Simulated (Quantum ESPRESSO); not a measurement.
# E(θ) between the sublattices of VSe, part 2 of 3

How does the energy of VSe follow the angle between its sublattices, and is it a Heisenberg cosine?

Quantum ESPRESSO 7.5; PBEsol with U = 3.2 eV on V d (ortho-atomic projectors); plane waves with GBRV 1.5 PBEsol potentials, no spin-orbit coupling.

So far, largest spin moment in the atom's sphere (μB): step 2 (the collinear order that defines the sublattices) 2.44; step 3 (ferromagnetic, Kohn–Sham states 29, start moments [2.0, 2.0 …) 2.51.

The database entry behind the starting cell is an old determination (1939), so it need not match the best structure at ambient conditions.

### 4. Angle 0°, no penalty

The two sets tilt by half the angle to either side of z. A collinear state is stationary and needs no penalty.

The input, pw.in:

```
&CONTROL
  calculation = 'scf'
  prefix = 'pwscf'
  outdir = './tmp'
  pseudo_dir = './pseudo'
  disk_io = 'nowf'
/
&SYSTEM
  ibrav = 0
  celldm(1) = 8
  nat = 4
  ntyp = 2
  ecutwfc = 34
  ecutrho = 238
  nbnd = 54
  occupations = 'smearing'
  smearing = 'fd'
  degauss = 0.00734986
  noncolin = .true.
  starting_magnetization(1) = 0.1877
  angle1(1) = 0
  angle2(1) = 0
  starting_magnetization(2) = 0
  nosym = .true.
/
&ELECTRONS
  conv_thr = 4d-08
  electron_maxstep = 150
  mixing_beta = 0.3
/
ATOMIC_SPECIES
V      50.9415 v_pbesol_v1.4.uspp.F.UPF
Se     78.9710 se_pbesol_v1.uspp.F.UPF
CELL_PARAMETERS alat
   0.8461248723012    0.0000000000000    0.0000000000000
  -0.4230624361506    0.7327656341971    0.0000000000000
   0.0000000000000    0.0000000000000    1.4154048673447
ATOMIC_POSITIONS crystal
V       0.0000000000    0.0000000000    0.0000000000
V       0.0000000000    0.0000000000    0.5000000000
Se      0.3333333333    0.6666666667    0.2500000000
Se      0.6666666667    0.3333333333    0.7500000000
K_POINTS automatic
4 4 2 0 0 0
HUBBARD {ortho-atomic}
U V-3d 3.2000
```

Started as:

```sh
> OMP_NUM_THREADS=1 mpirun -n 4 pw.x -nk 4 -in pw.in > pw.out
```

The log of the run:

```text
[banner, memory and clock lines left out]
Program PWSCF v.7.5 starts

     Fixed quantization axis for GGA:     0.000000    0.000000    1.000000

     bravais-lattice index     =            0
     lattice parameter (alat)  =       8.0000  a.u.
     unit-cell volume          =     449.3143 (a.u.)^3
     number of atoms/cell      =            4
     number of atomic types    =            2
     number of electrons       =        38.00
     number of Kohn-Sham states=           54
     kinetic-energy cutoff     =      34.0000  Ry
     charge density cutoff     =     238.0000  Ry
     scf convergence threshold =      4.0E-08
     mixing beta               =       0.3000
     number of iterations used =            8  plain     mixing
     Exchange-correlation= SLA  PW   PSX  PSC
                           (   1   4  10   8   0   0   0)
     Noncollinear calculation without spin-orbit

     Hubbard projectors: ortho-atomic
     Hubbard parameters of DFT+U (Dudarev formulation) in eV:
     U(V-3d) =  3.2000

     Internal variables: lda_plus_u =T, lda_plus_u_kind = 0

     Internal variables: orbital_resolved =F, hub_pot_fix =F, apply_U = F

     [... lines left out ...]
     PseudoPot. # 1 for V  read from file:
     v_pbesol_v1.4.uspp.F.UPF
     Pseudo is Ultrasoft + core correction, Zval = 13.0

     PseudoPot. # 2 for Se read from file:
     se_pbesol_v1.uspp.F.UPF
     Pseudo is Ultrasoft + core correction, Zval =  6.0

     atomic species   valence    mass     pseudopotential
     V                13.00    50.94150     V ( 1.00)
     Se                6.00    78.97100     Se( 1.00)

     No symmetry found

   Cartesian axes

     site n.     atom                  positions (alat units)
         1        V      tau(   1) = (   0.0000000   0.0000000   0.0000000  )
         2        V      tau(   2) = (   0.0000000   0.0000000   0.7077024  )
         3        Se     tau(   3) = (  -0.0000000   0.4885104   0.3538512  )
         4        Se     tau(   4) = (   0.4230624   0.2442552   1.0615537  )

     number of k points=    32  Fermi-Dirac smearing, width (Ry)=  0.0073

     Dense  grid:    27775 G-vectors     FFT dimensions: (  36,  36,  60)

     Smooth grid:    12115 G-vectors     FFT dimensions: (  25,  25,  45)

     Check: negative core charge=   -0.000003
     Generating pointlists ...
     new r_m :   0.2488 (alat units)  1.9906 (a.u.) for type    1
     new r_m :   0.2488 (alat units)  1.9906 (a.u.) for type    2

     Initial potential from superposition of free atoms

     starting charge      37.9976, renormalised to      38.0000

     negative rho (up, down):  2.267E-03 0.000E+00

     STARTING HUBBARD OCCUPATIONS:

     ================= HUBBARD OCCUPATIONS ================
     ------------------------ ATOM    1 ------------------------
     Tr[ns(  1)] (up, down, total) =   3.00000  0.00000  3.00000
     [... lines left out ...]
     Atomic magnetic moment mx, my, mz =     0.000000    0.000000    3.000000
     ------------------------ ATOM    2 ------------------------
     Tr[ns(  2)] (up, down, total) =   3.00000  0.00000  3.00000
     [... lines left out ...]
     Atomic magnetic moment mx, my, mz =     0.000000    0.000000    3.000000

     Number of occupied Hubbard levels =    6.0000

     atom number    1 relative position :    0.0000   0.0000   0.0000
     charge :    11.108960  (integrated on a sphere of radius 0.249)
     magnetization :          0.000000    0.000000    2.032620
     magnetization/charge:    0.000000    0.000000    0.182971
     polar coord.: r, theta, phi [deg] :     2.032620    0.000000  360.000000

     atom number    2 relative position :    0.0000   0.0000   0.7077
     charge :    11.108960  (integrated on a sphere of radius 0.249)
     magnetization :          0.000000    0.000000    2.032620
     magnetization/charge:    0.000000    0.000000    0.182971
[...]
charge :     3.996465  (integrated on a sphere of radius 0.249)
     magnetization :          0.000000    0.000000    0.070388
     magnetization/charge:    0.000000    0.000000    0.017613
     polar coord.: r, theta, phi [deg] :     0.070388    0.000000  360.000000

     Atomic wfc used for Hubbard projectors are orthogonalized

     Starting wfcs are   56 randomized atomic wfcs

     Self-consistent Calculation

     iteration #  1     ecut=    34.00 Ry     beta= 0.30
     Davidson diagonalization with overlap
     ethr =  1.00E-02,  avg # of iterations =  4.0

     ================= HUBBARD OCCUPATIONS ================
     ------------------------ ATOM    1 ------------------------
     Tr[ns(  1)] (up, down, total) =   3.62141  0.45913  4.08054
     [... lines left out ...]
     Atomic magnetic moment mx, my, mz =    -0.000000    0.000000    3.162272
     ------------------------ ATOM    2 ------------------------
     Tr[ns(  2)] (up, down, total) =   3.62146  0.45915  4.08061
     [... lines left out ...]
     Atomic magnetic moment mx, my, mz =     0.000000    0.000000    3.162311

     Number of occupied Hubbard levels =    8.1611

     Threshold (ethr) on eigenvalues was too large:
     Diagonalizing with lowered threshold

     Davidson diagonalization with overlap
     ethr =  2.86E-04,  avg # of iterations =  2.3

     negative rho (up, down):  2.175E-03 0.000E+00

     total energy              =    -376.34202549 Ry
     estimated scf accuracy    <       0.10138621 Ry

     total magnetization       =     0.00     0.00     5.92 Bohr mag/cell
     absolute magnetization    =     6.42 Bohr mag/cell

     [... further iterations left out ...]

     iteration # 14     ecut=    34.00 Ry     beta= 0.30
     Davidson diagonalization with overlap
     ethr =  4.00E-09,  avg # of iterations =  2.1

     negative rho (up, down):  2.226E-03 0.000E+00

     atom number    1 relative position :    0.0000   0.0000   0.0000
     charge :    11.162391  (integrated on a sphere of radius 0.249)
     magnetization :         -0.000000    0.000000    2.508733
     magnetization/charge:   -0.000000    0.000000    0.224749
     polar coord.: r, theta, phi [deg] :     2.508733    0.000000  360.000000

     atom number    2 relative position :    0.0000   0.0000   0.7077
     charge :    11.162414  (integrated on a sphere of radius 0.249)
     magnetization :          0.000000   -0.000000    2.508742
     magnetization/charge:    0.000000   -0.000000    0.224749
     polar coord.: r, theta, phi [deg] :     2.508742    0.000000  360.000000

     atom number    3 relative position :   -0.0000   0.4885   0.3539
     charge :     4.082148  (integrated on a sphere of radius 0.249)
     magnetization :         -0.000000   -0.000000   -0.040774
     magnetization/charge:   -0.000000   -0.000000   -0.009988
     polar coord.: r, theta, phi [deg] :     0.040774  180.000000  360.000000

     atom number    4 relative position :    0.4231   0.2443   1.0616
     charge :     4.082147  (integrated on a sphere of radius 0.249)
     magnetization :         -0.000000   -0.000000   -0.040775
     magnetization/charge:   -0.000000   -0.000000   -0.009989
     polar coord.: r, theta, phi [deg] :     0.040775  180.000000  360.000000

     End of self-consistent calculation

     ================= HUBBARD OCCUPATIONS ================
     ------------------------ ATOM    1 ------------------------
     Tr[ns(  1)] (up, down, total) =   3.42953  0.43189  3.86143
     [... lines left out ...]
     Atomic magnetic moment mx, my, mz =    -0.000000    0.000000    2.997642
     ------------------------ ATOM    2 ------------------------
     Tr[ns(  2)] (up, down, total) =   3.42955  0.43190  3.86145
     [... lines left out ...]
     Atomic magnetic moment mx, my, mz =     0.000000   -0.000000    2.997647

     Number of occupied Hubbard levels =    7.7229
     [... lines left out ...]
     the Fermi energy is    12.7905 ev

!    total energy              =    -376.42638112 Ry
     estimated scf accuracy    <       0.00000003 Ry
     smearing contrib. (-TS)   =      -0.00037045 Ry
     internal energy E=F+TS    =    -376.42601067 Ry

     The total energy is F=E-TS. E is the sum of the following terms:
     one-electron contribution =    -134.69528530 Ry
     hartree contribution      =      84.69911278 Ry
     xc contribution           =     -98.59371108 Ry
     ewald contribution        =    -228.03800416 Ry
     Hubbard energy            =       0.20187709 Ry

     total magnetization       =    -0.00    -0.00     5.99 Bohr mag/cell
     absolute magnetization    =     6.21 Bohr mag/cell

     convergence has been achieved in  14 iterations
```

The job ended after 32 s (4 MPI ranks of Arm Neoverse V2, shared host; peak memory 0.51 GiB).

Spin moment in the atom's sphere by atom:

| atom | x (μB) | y (μB) | z (μB) | size |
| --- | --- | --- | --- | --- |
| V1 | 0.00 | 0.00 | 2.51 | 2.51 |
| V2 | 0.00 | 0.00 | 2.51 | 2.51 |
| Se3 | 0.00 | 0.00 | -0.04 | 0.04 |
| Se4 | 0.00 | 0.00 | -0.04 | 0.04 |

Numbers from this step:

```
smearing term TS       : 0.005040 eV
magnetization          : 0, 0, 5.993 μB
absolute magnetization : 6.21 μB
final state            : ferromagnetic
```

### 5. Angle 45°, lambda 0.5 Ry

A penalty pulls the polar angle of each moment to the typed one; its size and its azimuth are free.

Edit pw.in of step 4 so:

```diff
@@ -11,3 +11,3 @@
   nat = 4
-  ntyp = 2
+  ntyp = 3
   ecutwfc = 34
@@ -20,5 +20,12 @@
   starting_magnetization(1) = 0.1877
-  angle1(1) = 0
+  angle1(1) = 22.499
   angle2(1) = 0
-  starting_magnetization(2) = 0
+  starting_magnetization(2) = 0.1877
+  angle1(2) = 22.499
+  angle2(2) = 180
+  starting_magnetization(3) = 0.0067
+  angle1(3) = 180
+  angle2(3) = 0
+  constrained_magnetization = 'atomic direction'
+  lambda = 0.5
   nosym = .true.
@@ -31,3 +38,4 @@
 ATOMIC_SPECIES
-V      50.9415 v_pbesol_v1.4.uspp.F.UPF
+V1     50.9415 v_pbesol_v1.4.uspp.F.UPF
+V2     50.9415 v_pbesol_v1.4.uspp.F.UPF
 Se     78.9710 se_pbesol_v1.uspp.F.UPF
@@ -38,4 +46,4 @@
 ATOMIC_POSITIONS crystal
-V       0.0000000000    0.0000000000    0.0000000000
-V       0.0000000000    0.0000000000    0.5000000000
+V1      0.0000000000    0.0000000000    0.0000000000
+V2      0.0000000000    0.0000000000    0.5000000000
 Se      0.3333333333    0.6666666667    0.2500000000
@@ -45,2 +53,3 @@
 HUBBARD {ortho-atomic}
-U V-3d 3.2000
+U V1-3d 3.2000
+U V2-3d 3.2000
```

The log of the run:

```text
     [... lines left out ...]
Program PWSCF v.7.5 starts
     [... lines left out ...]
     number of atoms/cell      =            4
     [... lines left out ...]
     number of electrons       =        38.00
     number of Kohn-Sham states=           54
     kinetic-energy cutoff     =      34.0000  Ry
     charge density cutoff     =     238.0000  Ry
     scf convergence threshold =      4.0E-08
     [... lines left out ...]
     Noncollinear calculation without spin-orbit
     [... lines left out ...]
     No symmetry found
     [... lines left out ...]
     number of k points=    32  Fermi-Dirac smearing, width (Ry)=  0.0073
     [... lines left out ...]
     iteration # 16     ecut=    34.00 Ry     beta= 0.30
     [... lines left out ...]
     constraint energy (Ry) =      0.00056599
     atom number    1 relative position :    0.0000   0.0000   0.0000
     [... lines left out ...]
     magnetization :          1.066556   -0.000001    2.203398
     [... lines left out ...]
     atom number    2 relative position :    0.0000   0.0000   0.7077
     [... lines left out ...]
     magnetization :         -1.066552   -0.000008    2.203387
     [... lines left out ...]
     atom number    3 relative position :   -0.0000   0.4885   0.3539
     [... lines left out ...]
     magnetization :         -0.000000   -0.000000   -0.038526
     [... lines left out ...]
     atom number    4 relative position :    0.4231   0.2443   1.0616
     [... lines left out ...]
     magnetization :         -0.000000    0.000000   -0.038526
     [... lines left out ...]
     Tr[ns(  1)] (up, down, total) =   3.24895  0.62143  3.87038
     [... lines left out ...]
     Tr[ns(  2)] (up, down, total) =   3.24893  0.62142  3.87036
     [... lines left out ...]
     the Fermi energy is    12.6077 ev
!    total energy              =    -376.43387073 Ry
     estimated scf accuracy    <       0.00000003 Ry
     smearing contrib. (-TS)   =      -0.00005520 Ry
     [... lines left out ...]
     total magnetization       =     0.00    -0.00     5.24 Bohr mag/cell
     absolute magnetization    =     6.04 Bohr mag/cell
     [... lines left out ...]
     convergence has been achieved in  16 iterations
```

Elapsed: 37 s, on 4 MPI ranks; peak memory 0.52 GiB.

Spin moment in the atom's sphere by atom:

| atom | x (μB) | y (μB) | z (μB) | size |
| --- | --- | --- | --- | --- |
| V1 | 1.07 | 0.00 | 2.20 | 2.45 |
| V2 | -1.07 | 0.00 | 2.20 | 2.45 |
| Se3 | 0.00 | 0.00 | -0.04 | 0.04 |
| Se4 | 0.00 | 0.00 | -0.04 | 0.04 |

This step gave:

```
smearing term TS       : 7.51e-4 eV
magnetization          : 0, 0, 5.236 μB
absolute magnetization : 6.039 μB
penalty energy         : 7.701 meV
final state            : non-collinear
```

### 6. Angle 90°, lambda 0.5 Ry

Edit pw.in of step 5 so:

```diff
@@ -20,8 +20,8 @@
   starting_magnetization(1) = 0.1877
-  angle1(1) = 22.499
+  angle1(1) = 45
   angle2(1) = 0
   starting_magnetization(2) = 0.1877
-  angle1(2) = 22.499
+  angle1(2) = 45
   angle2(2) = 180
-  starting_magnetization(3) = 0.0067
+  starting_magnetization(3) = 0.005
   angle1(3) = 180
```

The log of the run:

```text
     [... lines left out ...]
Program PWSCF v.7.5 starts
     [... lines left out ...]
     number of atoms/cell      =            4
     [... lines left out ...]
     number of electrons       =        38.00
     number of Kohn-Sham states=           54
     kinetic-energy cutoff     =      34.0000  Ry
     charge density cutoff     =     238.0000  Ry
     scf convergence threshold =      4.0E-08
     [... lines left out ...]
     Noncollinear calculation without spin-orbit
     [... lines left out ...]
     No symmetry found
     [... lines left out ...]
     number of k points=    32  Fermi-Dirac smearing, width (Ry)=  0.0073
     [... lines left out ...]
     iteration # 13     ecut=    34.00 Ry     beta= 0.30
     [... lines left out ...]
     constraint energy (Ry) =      0.00010004
     atom number    1 relative position :    0.0000   0.0000   0.0000
     [... lines left out ...]
     magnetization :          1.746647    0.000003    1.698255
     [... lines left out ...]
     atom number    2 relative position :    0.0000   0.0000   0.7077
     [... lines left out ...]
     magnetization :         -1.746649   -0.000010    1.698256
     [... lines left out ...]
     atom number    3 relative position :   -0.0000   0.4885   0.3539
     [... lines left out ...]
     magnetization :          0.000000    0.000000   -0.029725
     [... lines left out ...]
     atom number    4 relative position :    0.4231   0.2443   1.0616
     [... lines left out ...]
     magnetization :          0.000000    0.000000   -0.029725
     [... lines left out ...]
     Tr[ns(  1)] (up, down, total) =   2.94816  0.92440  3.87257
     [... lines left out ...]
     Tr[ns(  2)] (up, down, total) =   2.94817  0.92440  3.87257
     [... lines left out ...]
     the Fermi energy is    12.6418 ev
!    total energy              =    -376.44003183 Ry
     estimated scf accuracy    <       0.00000003 Ry
     smearing contrib. (-TS)   =      -0.00003205 Ry
     [... lines left out ...]
     total magnetization       =    -0.00    -0.00     4.03 Bohr mag/cell
     absolute magnetization    =     5.98 Bohr mag/cell
     [... lines left out ...]
     convergence has been achieved in  13 iterations
```

Elapsed: 31 s, on 4 MPI ranks; peak memory 0.52 GiB; 2 min of CPU time.

Read from the output:

```yaml
smearing_term_ts: 4.36e-4 eV
magnetization: 0, 0, 4.028 μB
absolute_magnetization: 5.976 μB
penalty_energy: 1.361 meV
final_state: non-collinear
largest_moment: 2.436 μB
```

### 7. Angle 180°, no penalty

Edit pw.in of step 6 so:

```diff
@@ -20,12 +20,8 @@
   starting_magnetization(1) = 0.1877
-  angle1(1) = 45
+  angle1(1) = 90
   angle2(1) = 0
   starting_magnetization(2) = 0.1877
-  angle1(2) = 45
+  angle1(2) = 90
   angle2(2) = 180
-  starting_magnetization(3) = 0.005
-  angle1(3) = 180
-  angle2(3) = 0
-  constrained_magnetization = 'atomic direction'
-  lambda = 0.5
+  starting_magnetization(3) = 0
   nosym = .true.
```

The log of the run:

```text
     [... lines left out ...]
Program PWSCF v.7.5 starts
     [... lines left out ...]
     number of atoms/cell      =            4
     [... lines left out ...]
     number of electrons       =        38.00
     number of Kohn-Sham states=           54
     kinetic-energy cutoff     =      34.0000  Ry
     charge density cutoff     =     238.0000  Ry
     scf convergence threshold =      4.0E-08
     [... lines left out ...]
     Noncollinear calculation without spin-orbit
     [... lines left out ...]
     No symmetry found
     [... lines left out ...]
     number of k points=    32  Fermi-Dirac smearing, width (Ry)=  0.0073
     [... lines left out ...]
     iteration # 13     ecut=    34.00 Ry     beta= 0.30
     [... lines left out ...]
     atom number    1 relative position :    0.0000   0.0000   0.0000
     [... lines left out ...]
     magnetization :          2.436430    0.000013    0.000034
     [... lines left out ...]
     atom number    2 relative position :    0.0000   0.0000   0.7077
     [... lines left out ...]
     magnetization :         -2.436425    0.000030    0.000004
     [... lines left out ...]
     atom number    3 relative position :   -0.0000   0.4885   0.3539
     [... lines left out ...]
     magnetization :         -0.000001   -0.000000   -0.000000
     [... lines left out ...]
     atom number    4 relative position :    0.4231   0.2443   1.0616
     [... lines left out ...]
     magnetization :         -0.000001   -0.000000   -0.000000
     [... lines left out ...]
     Tr[ns(  1)] (up, down, total) =   1.93623  1.93619  3.87242
     [... lines left out ...]
     Tr[ns(  2)] (up, down, total) =   1.93621  1.93620  3.87241
     [... lines left out ...]
     the Fermi energy is    12.7674 ev
!    total energy              =    -376.44581182 Ry
     estimated scf accuracy    <       0.00000001 Ry
     smearing contrib. (-TS)   =      -0.00001069 Ry
     [... lines left out ...]
     total magnetization       =     0.00     0.00     0.00 Bohr mag/cell
     absolute magnetization    =     5.91 Bohr mag/cell
     convergence has been achieved in  13 iterations
```

The job ended after 32 s (4 MPI ranks; peak memory 0.52 GiB).

This step gave:

```
smearing term TS       : 1.45e-4 eV
magnetization          : 0, 0, 0 μB
absolute magnetization : 5.913 μB
final state            : antiferromagnetic
largest moment         : 2.436 μB
```

(Part 2 of 3 ends here.)

[Logs and program files are shortened in this print: banners, set-up blocks, solver, clock and traceback lines can be left out without a mark of their own.]

[Logs are printed without paths, hosts, clocks, repeated set-up lines and the standing remarks that a program may print on its own settings, such as how far it seeks lower states.]

[Hosts, paths, dates, database ids (printed as entryN), source tags and the programs' standing remarks are cut or masked in the printed files.]

[Where a cell is said to come from a database of computed structures, the database is the Materials Project.]
